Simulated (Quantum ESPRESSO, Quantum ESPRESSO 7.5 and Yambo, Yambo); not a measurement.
# Beyond one shot: PbS (Galena)

How far does self-consistency move the gap of PbS (Galena)?

Calculated with Quantum ESPRESSO 7.5 and Yambo 5.3.0; PBE and many-body steps on it, plane waves.

The database entry behind the starting cell differs from later determinations by our own check (about 0.1 % short), so it need not match the best structure at ambient conditions.

**1. Starting point**

Symmetry: Fm-3m, No. 225, cubic system. The conventional cell has a = 5.931 Å, b = 5.931 Å, c = 5.931 Å, α = 90.00°, β = 90.00°, γ = 90.00°. Nearest to Pb lie 6 S at 2.97 Å. S has 6 Pb at 2.97 Å nearest. Farther neighbours and most contacts between anions are not listed.

The cell and positions come from the Crystallography Open Database and are kept as given unless a step says otherwise. Spin-orbit coupling is left out unless a step names it.

**2. Empty states on the mesh, 4×4×4 mesh, 90 bands**

This step: Quantum ESPRESSO 7.5; DFT, PBE, plane waves, norm-conserving pseudopotentials.

The sums over transitions need many empty states on a uniform mesh; this step solves for them.

pw.in reads:

```
&control
  calculation = 'nscf'
  prefix = 'x'
  outdir = 'o'
  pseudo_dir = 'pseudo'
/
&system
  ibrav = 0
  nat = 2
  ntyp = 2
  ecutwfc = 76.0
  nbnd = 90
  force_symmorphic = .true.
/
&electrons
  conv_thr = 1e-9
  electron_maxstep = 80
  diago_full_acc = .true.
  diago_thr_init = 5e-6
/
ATOMIC_SPECIES
  Pb 207.2 Pb.upf
  S 32.06 S.upf
CELL_PARAMETERS angstrom
  0.0000000000 2.9657500000 2.9657500000
  2.9657500000 -0.0000000000 2.9657500000
  2.9657500000 2.9657500000 0.0000000000
ATOMIC_POSITIONS crystal
  Pb 0.0000000000 0.0000000000 0.0000000000
  S 0.5000000000 0.5000000000 0.5000000000
K_POINTS automatic
  4 4 4 0 0 0
```

On the command line:

```
$ OMP_NUM_THREADS=1 mpirun -n 4 pw.x -nk 4 -in pw.in > pw.out
```

Log:

```text
Program PWSCF v.7.5 starts

     This program is part of the open-source Quantum ESPRESSO suite
     for quantum simulation of materials; please cite
         "P. Giannozzi et al., J. Phys.:Condens. Matter 21 395502 (2009);
         "P. Giannozzi et al., J. Phys.:Condens. Matter 29 465901 (2017);
         "P. Giannozzi et al., J. Chem. Phys. 152 154105 (2020);
     in publications or presentations arising from this work. More details at

     Atomic positions and unit cell read from directory:
     o/x.save/

     Message from routine setup:
[...]
76.4654  77.5608

          k =-0.3536-0.3536 0.3536 (  3906 PWs)   bands (ev):

[...]
63.0714  63.0714  63.9241  65.5833  66.5053  66.5053  67.3584  67.9806
    68.1546  68.1546  68.3921  72.1121  72.1121  72.3331  72.3331  72.6910
    73.8994  73.8995

          k = 0.3536 0.0000 0.0000 (  3928 PWs)   bands (ev):

     [... further k-points ...]

     highest occupied, lowest unoccupied level (ev):     9.9081   10.2763

     XML data file, pseudopotentials, collected wavefunctions

=------------------------------------------------------------------------------=
   JOB DONE.
=------------------------------------------------------------------------------=
```

It took 6.8 s on 4 MPI ranks of Arm Neoverse V1, shared host; peak memory 0.32 GiB; 27 s of CPU time.

This step gave:

- gap: 0.3682 eV
- k of the valence top: 0, 0, -0.5
- k of the conduction bottom: 0, 0, -0.5
- least direct gap: 0.3682 eV
- k points computed: 8
- lowest point of the top converged band, above the valence top: 63.8955 eV

On this mesh the gap is 0.368 eV.

The density comes from a self-consistent run that is not shown.

**3. Conversion and set-up**

This step: Yambo 5.3.0; conversion and set-up on PBE, plane waves, norm-conserving pseudopotentials.

The states are converted to the many-body program's format and the q mesh is built.

On the command line:

```
$ (cd o/x.save; p2y > p2y.log; mv SAVE ../..); yambo > setup.log
```

Log:

```text
 Yambo, version 5.3.0

 [02] CORE Variables Setup
 =========================

  [02.01] Unit cells
  ==================

  Cell kind             :  FCC
  Atoms in the cell     :  Pb  S
  number of Pb atoms    :  1
  number of S  atoms    :  1

  List of atomic masses
  Mass of Pb    :  207.2000
  Mass of S     :  32.06000

  List of atomic coordinates    : [cc]
  Pb1       :  0.000000  0.000000  0.000000  order 1
  S1       :  5.604455  5.604455  5.604455  order 2

  Alat factors          :  5.604455  5.604455  5.604455 [a.u.]
  Direct lattice volume :  352.0710 [a.u.]
[...]
==========================================

 IBZ Q-points                                      :   8
 BZ  Q-points                                      :   64

 K/Q-points units:
 rlu = crystal or reduced units; cc = cartesian coordinates; iku = interal k-units

 Q [1]          [rlu]:  0.000000  0.000000  0.000000
 Q [2]          [rlu]:  0.43103E-17  0.43103E-17  0.25000
 Q [3]          [rlu]: -0.86205E-17 -0.86205E-17 -0.50000
[...]
Q [7]          [rlu]: -0.16572E-16 -0.50000     -0.50000
 Q [8]          [rlu]:  0.250000 -0.500000 -0.250000

  [03.01] X indexes
  =================

   [03.01.01] Sigma indexes
   ========================

 [06] Game Over & Game summary
```

**4. G0W0**

G0W0 replaces the xc potential by the self-energy, built once from these orbitals. Only a window of levels is corrected, while the sums run over the empty bands that the input names.

This step: G0W0 on PBE, plane waves, norm-conserving pseudopotentials.

gw1.in reads:

```
HF_and_locXC
gw0
dyson
ppa
em1d
rim_cut
RandQpts= 1000000
RandGvec= 1 RL
EXXRLvcs= 76 Ry
VXCRLvcs= 304 Ry
Chimod= "HARTREE"
% BndsRnXp
 1 | 90 |
%
NGsBlkXp= 11 Ry
% LongDrXp
 1 | 1 | 1 |
%
% GbndRnge
 1 | 90 |
%
DysSolver= "n"
ExtendOut
PPAPntXp= 27.21138 eV
% QPkrange
 3 | 3 | 13 | 16 |
 1 | 1 | 13 | 16 |
%
```

On the command line:

```
$ OMP_NUM_THREADS=1 mpirun -n 4 yambo -F gw1.in -J gw1 -C gw1 > gw1.log
```

Log:

```text
 Yambo, version 5.3.0

 [02] CORE Variables Setup
 =========================

  [... cell, symmetries and grids as in the set-up ...]

  [02.05] Energies & Occupations
  ==============================

  [X] === General ===
  [X] Electronic Temperature                        :  0.000000  0.000000 [eV K]
  [X] Bosonic    Temperature                        :  0.000000  0.000000 [eV K]
  [X] Finite Temperature mode                       : no
  [X] El. density                                   :  0.53669E+24 [cm-3]
  [X] Fermi Level                                   :  9.908065 [eV]

  [X] === Gaps and Widths ===
  [X] Conduction Band Min                           :  0.368214 [eV]
  [X] Valence Band Max                              :  0.000000 [eV]
  [X] Filled Bands                                  :  14
  [X] Empty Bands                                   :   15   90
  [X] Direct Gap                                    :  0.368214 [eV]
  [X] Direct Gap localized at k                     :  3
  [X] Indirect Gap                                  :  0.368214 [eV]
  [X] Indirect Gap between kpts                     :  3  3
  [X] Last valence band width                       :  3.438853 [eV]
  [X] 1st conduction band width                     :  4.848504 [eV]

 [03] Transferred momenta grid and indexing
 ==========================================

 IBZ Q-points                                      :   8
 BZ  Q-points                                      :   64

 K/Q-points units:
 rlu = crystal or reduced units; cc = cartesian coordinates; iku = interal k-units

 Q [1]          [rlu]:  0.000000  0.000000  0.000000
 Q [2]          [rlu]:  0.43103E-17  0.43103E-17  0.25000
 Q [3]          [rlu]: -0.86205E-17 -0.86205E-17 -0.50000
 Q [4]          [rlu]:  0.82859E-17  0.25000      0.25000
 Q [5]          [rlu]:  0.91933E-17  0.25000      0.50000
 Q [6]          [rlu]: -0.86205E-17  0.25000     -0.25000
 Q [7]          [rlu]: -0.16572E-16 -0.50000     -0.50000
 Q [8]          [rlu]:  0.250000 -0.500000 -0.250000

 [04] Coloumb potential Random Integration (RIM)
 ===============================================

  [04.01] RIM initialization
  ==========================

  * Diagonal components only detected *

  8 x (sBL volume)        :  0.088068 [a.u.]
  sBZ random points       :  1000000
  Points outside the sBZ  :   7999624
  RL volume               :  0.704546 [a.u.]
  Integrated volume       :  0.704579 [a.u.]

  [04.02] RIM integrals
  =====================

  Gamma point sphere radius             :  0.080703 [a.u.]
  Points outside the sphere             :   799635
  [Int_sBZ(q=0) 1/q^2]*(Vol_sBZ)^(-1/3) =:  7.763403
                                 should be <:  7.795600

  Summary of Coulomb integrals for non-metallic bands |Q|[au] RIM/Bare

  Q [1] 0.100000E-4 0.995870 * Q [2] 0.242726 1.064399
  Q [4] 0.280276 1.062895 * Q [6] 0.396371 1.025542
  Q [5] 0.464786 1.018794 * Q [3] 0.485453 1.016436
  Q [7] 0.560553 1.013461 * Q [8] 0.626717 1.010414

 [05] Dipoles
 ============

  [05.01] Setup: observables and procedures
  =========================================

 [06] Dynamic Dielectric Matrix (PPA)
 ====================================

 [WR./gw1//ndb.pp]---------------------------------------------------------------
  Brillouin Zone Q/K grids (IBZ/BZ)                :    8   64    8   64
  RL vectors                                       :   4909 [WF]
  Coulomb cutoff potential                         : none
  Electronic Temperature                           :  0.000000 [K]
  Bosonic    Temperature                           :  0.000000 [K]
  PPA    diel. fun.  energies                      : Perdew, Burke & Ernzerhof(X)+Perdew, Burke & Ernzerhof(C)
  wavefunctions                                    : Perdew, Burke & Ernzerhof(X)+Perdew, Burke & Ernzerhof(C)
  Global Gauge                                     : length
  X matrix size                                    :  259
  X band range                                     :    1   90
  X e/h energy range                               : -1.000000 -1.000000 [eV]
  X Time ordering                                  : R
  X Hxc Kernel                                     : HARTREE
  X Drude frequency                                :  0.000000  0.000000
  X poles                                          :  100.0000 [o/o]
  RL vectors in the sum                            :   4909
  [r,Vnl] included                                 : yes
  Field direction                                  :  0.577350E-5  0.577350E-5  0.577350E-5
  BZ energy Double Grid                            : no
  BZ energy DbGd points                            : 0
  BZ Q point size factor                           : -1.000000
  X Optical Averaged directions                    : none

 [07] Local Exchange-Correlation + Non-Local Fock
 ================================================

 [VXC] Plane waves :  31283
 [EXS] Plane waves :   3943

 QP @ state[ 1 ] K range:  1  1
 QP @ state[ 1 ] b range:  13  16
 QP @ state[ 2 ] K range:  3  3
 QP @ state[ 2 ] b range:  13  16

 [xc] Functional : Perdew, Burke & Ernzerhof(X)+Perdew, Burke & Ernzerhof(C)
 [xc] LIBXC used to calculate xc functional
  PP Number of Atomic Species                      :  2
  NLCC RL compoments                               :  31283
  PP Number of Atomic Species                      :  2
  NLCC RL compoments                               :  31283

 [xc] E_xc :  -18.16916 [Ha]
      E_xc :  -36.33831 [Ry]

  Local XC kind (lXC) : Perdew, Burke & Ernzerhof(X)+Perdew, Burke & Ernzerhof(C)
  Non-Local XC kind (nlXC) : Hartree-Fock

  Corrections @ K [1] :  [eV]
 <13|nlXC|13> = -15.58538  0.11798E-16 <13|lXC|13> = -12.64450 -0.23602E-16
 <14|nlXC|14> = -15.58537  0.14230E-16 <14|lXC|14> = -12.64450  0.000000
 <15|nlXC|15> = -7.031649 -0.17111E-18 <15|lXC|15> = -12.02605  0.47204E-16
 <16|nlXC|16> = -7.031637 -0.25721E-17 <16|lXC|16> = -12.02605  0.000000

  Corrections @ K [3] :  [eV]
 <13|nlXC|13> = -15.81710 -0.94958E-17 <13|lXC|13> = -13.03233 -0.47204E-16
 <14|nlXC|14> = -15.16527 -0.16008E-16 <14|lXC|14> = -13.95007  0.59005E-16
 <15|nlXC|15> = -6.678641  0.26350E-17 <15|lXC|15> = -9.983039  0.94408E-16
 <16|nlXC|16> = -7.283574 -0.33959E-17 <16|lXC|16> = -10.96201  0.47204E-16

 [08] Dyson equation: Newton solver
 ==================================

  [08.01] G0W0 (W PPA)
  ====================

  [  GW  ] Bands range     :    1   90
  [GW/PPA] G damping       :  0.100000 [eV]

  QP @ state[ 1 ] K range:  1  1
  QP @ state[ 1 ] b range:  13  16
  QP @ state[ 2 ] K range:  3  3
  QP @ state[ 2 ] b range:  13  16

   Sc/G bands                                       :    1   90
   Sc/G damping                                     :  0.100000 ev
   Sc bands terminator                              : no
   Sx RL components                                 :   3943

   QP @ state[ 1 ] K range                          :  1  1
   QP @ state[ 1 ] b range                          :  13  16
   QP @ state[ 2 ] K range                          :  3  3
   QP @ state[ 2 ] b range                          :  13  16
   GF energies kind                                 : Perdew, Burke & Ernzerhof(X)+Perdew, Burke & Ernzerhof(C)
   GF WF`s kind                                     : Perdew, Burke & Ernzerhof(X)+Perdew, Burke & Ernzerhof(C)
   Xs energies kind                                 : Perdew, Burke & Ernzerhof(X)+Perdew, Burke & Ernzerhof(C)
   Xs WF`s kind                                     : Perdew, Burke & Ernzerhof(X)+Perdew, Burke & Ernzerhof(C)

 [11] Game Over & Game summary
```

This step gave:

```
G0W0 gap on the points computed              : 0.5477 eV
starting gap on the mesh                     : 0.3682 eV
k of the valence top                         : 0, 0, -0.5
k of the conduction bottom                   : 0, 0, -0.5
least direct G0W0 gap on the computed points : 0.5477 eV
Z at the valence top                         : 0.7863
Z at the conduction bottom                   : 0.8091
```

The gap on the mesh goes from 0.37 eV to 0.55 eV, a correction of +0.18 eV.

**5. evGW0, cycle 1**

This step: evGW0 on PBE, plane waves, norm-conserving pseudopotentials.

gw3.in, as its differences from gw1.in of step 4:

```diff
@@ -25,4 +25,4 @@
 % QPkrange
- 3 | 3 | 13 | 16 |
- 1 | 1 | 13 | 16 |
+ 1 | 8 | 10 | 18 |
 %
+GfnQPdb= "E < ./gw2/ndb.QP"
```

On the command line:

```
$ OMP_NUM_THREADS=1 mpirun -n 4 yambo -F gw3.in -J gw3,gw1_W -C gw3 > gw3.log
```

Log:

```text
 Yambo, version 5.3.0

 [02] CORE Variables Setup
 =========================

  [... cell, symmetries and grids as in the set-up ...]

  [02.05] Energies & Occupations
  ==============================

  [X] === General ===
  [X] Electronic Temperature                        :  0.000000  0.000000 [eV K]
  [X] Bosonic    Temperature                        :  0.000000  0.000000 [eV K]
  [X] Finite Temperature mode                       : no
  [X] El. density                                   :  0.53669E+24 [cm-3]
  [X] Fermi Level                                   :  9.908065 [eV]

  [X] === Gaps and Widths ===
  [X] Conduction Band Min                           :  0.368214 [eV]
  [X] Valence Band Max                              :  0.000000 [eV]
  [X] Filled Bands                                  :  14
  [X] Empty Bands                                   :   15   90
  [X] Direct Gap                                    :  0.368214 [eV]
  [X] Direct Gap localized at k                     :  3
  [X] Indirect Gap                                  :  0.368214 [eV]
  [X] Indirect Gap between kpts                     :  3  3
  [X] Last valence band width                       :  3.438853 [eV]
  [X] 1st conduction band width                     :  4.848504 [eV]

 [03] Transferred momenta grid and indexing
 ==========================================

 IBZ Q-points                                      :   8
 BZ  Q-points                                      :   64

 K/Q-points units:
 rlu = crystal or reduced units; cc = cartesian coordinates; iku = interal k-units

 Q [1]          [rlu]:  0.000000  0.000000  0.000000
 Q [2]          [rlu]:  0.43103E-17  0.43103E-17  0.25000
 Q [3]          [rlu]: -0.86205E-17 -0.86205E-17 -0.50000
[...]
[G+QP] Indirect Gap                               :  0.547722 [eV]
  [G+QP] Indirect Gap between kpts                  :  3  3
  [G+QP] Last valence band width                    :  3.763139 [eV]
  [G+QP] 1st conduction band width                  :  5.230043 [eV]

  [coarse-grid] Minimum Bare Gap        [ev]:  0.368214
  [coarse-grid] Minimum Gap Correction  [ev]:  0.179509

  Eqp @ K [1]
  -136.3629  -79.5833  -79.5833  -79.5833  -16.6991  -16.6991  -16.6991  -16.6834
  -16.68342 -13.49631  -6.09851  -2.41552  -2.41551  -2.41552   5.77777   5.77777
   5.777790  7.013984  7.081940  7.081940  9.048358  9.437485  9.437485  9.674567
[...]
Eqp @ K [2]
[...]
Eqp @ K [3]
[...]
Eqp @ K [4]
[...]
Eqp @ K [5]
[...]
[... 2 further k-points ...]
  Eqp @ K [8]
[...]
4.99833   8.58728   8.52994  12.29180  12.46909  13.13744  14.83565  14.83565
   16.02307  18.06376  18.06376  18.18721  18.24705  20.93468  21.79511  22.80748

 [07] Dipoles
 ============

  [07.01] Setup: observables and procedures
  =========================================

 [08] Dynamic Dielectric Matrix (PPA)
 ====================================

   Sc/G bands                                       :    1   90
   Sc/G damping                                     :  0.100000 ev
   Sc bands terminator                              : no
   Sx RL components                                 :   3943

   QP @ state[ 1 ] K range                          :   1   8
   QP @ state[ 1 ] b range                          :  10  18
   GF energies kind                                 : Perdew, Burke & Ernzerhof(X)+Perdew, Burke & Ernzerhof(C)+ E < ./gw2/ndb.QP + @E Fit
   GF WF`s kind                                     : Perdew, Burke & Ernzerhof(X)+Perdew, Burke & Ernzerhof(C)
   Xs energies kind                                 : Perdew, Burke & Ernzerhof(X)+Perdew, Burke & Ernzerhof(C)
   Xs WF`s kind                                     : Perdew, Burke & Ernzerhof(X)+Perdew, Burke & Ernzerhof(C)

 [13] Game Over & Game summary
```

This step gave:

| Property | Result |
| --- | --- |
| quasiparticle gap on the mesh | 0.5740 eV |
| gap of the density functional on the mesh | 0.3682 eV |
| k of the valence top | 0, 0, -0.5 |
| k of the conduction bottom | 0, 0, -0.5 |
| least direct quasiparticle gap on the computed points | 0.5740 eV |
| Z at the valence top | 0.7886 |
| Z at the conduction bottom | 0.8124 |

Against G0W0 in Yambo (4×4×4 mesh, 90 bands, screening to 149.7 eV, Godby-Needs plasmon pole), the gap moves by +0.026 eV.

The program's own table gives 0.608 eV, which is too large where the input levels are shifted: this version takes Σc at the unshifted level E₀, yet steps from the shifted one. The value above is the Newton step from E₀, E₀ + Z(Σc + Σx − Vxc), rebuilt from the printed columns.

**6. evGW0, cycle 2**

The corrected levels of the last cycle go back in.

gw4.in, as its differences from gw3.in of step 5:

```diff
@@ -27,2 +27,2 @@
 %
-GfnQPdb= "E < ./gw2/ndb.QP"
+GfnQPdb= "E < ./gw3_fix/ndb.QP"
```

On the command line:

```
$ OMP_NUM_THREADS=1 mpirun -n 4 yambo -F gw4.in -J gw4,gw1_W -C gw4 > gw4.log
```

Log:

```text
 Yambo, version 5.3.0

 [02] CORE Variables Setup
 =========================

  [... cell, symmetries and grids as in the set-up ...]

  [02.05] Energies & Occupations
  ==============================

  [X] === General ===
  [X] Electronic Temperature                        :  0.000000  0.000000 [eV K]
  [X] Bosonic    Temperature                        :  0.000000  0.000000 [eV K]
  [X] Finite Temperature mode                       : no
  [X] El. density                                   :  0.53669E+24 [cm-3]
[...]
Sx RL components                                 :   3943

   QP @ state[ 1 ] K range                          :   1   8
   QP @ state[ 1 ] b range                          :  10  18
   GF energies kind                                 : Perdew, Burke & Ernzerhof(X)+Perdew, Burke & Ernzerhof(C)+ E < ./gw2/ndb.QP + @E Fit+ E < ./gw3_fix/
   GF WF`s kind                                     : Perdew, Burke & Ernzerhof(X)+Perdew, Burke & Ernzerhof(C)
   Xs energies kind                                 : Perdew, Burke & Ernzerhof(X)+Perdew, Burke & Ernzerhof(C)
   Xs WF`s kind                                     : Perdew, Burke & Ernzerhof(X)+Perdew, Burke & Ernzerhof(C)

 [13] Game Over & Game summary
```

This step gave:

```
quasiparticle gap on the mesh                         : 0.5772 eV
gap of the density functional on the mesh             : 0.3682 eV
k of the valence top                                  : 0, 0, -0.5
k of the conduction bottom                            : 0, 0, -0.5
least direct quasiparticle gap on the computed points : 0.5772 eV
```

Against the cycle before, the gap moves by +0.003 eV.

The program's own table gives 0.616 eV, which is too large where the input levels are shifted: this version takes Σc at the unshifted level E₀, yet steps from the shifted one. The value above is the Newton step from E₀, E₀ + Z(Σc + Σx − Vxc), rebuilt from the printed columns.

(Continued in part 2 of 2.)

[Paths, hosts, dates, memory and timing lines, banners, echoed tables and standing remarks are left out of the program output.]

[Logs are printed without paths, hosts, clocks, repeated set-up lines and the standing remarks that a program may print on its own settings, such as how far it seeks lower states.]

[Runs of the session that timed out or met a known fault of the program may be left out.]

[Hosts, paths, dates, database ids (printed as entryN), source tags and the programs' standing remarks are cut or masked in the printed files.]
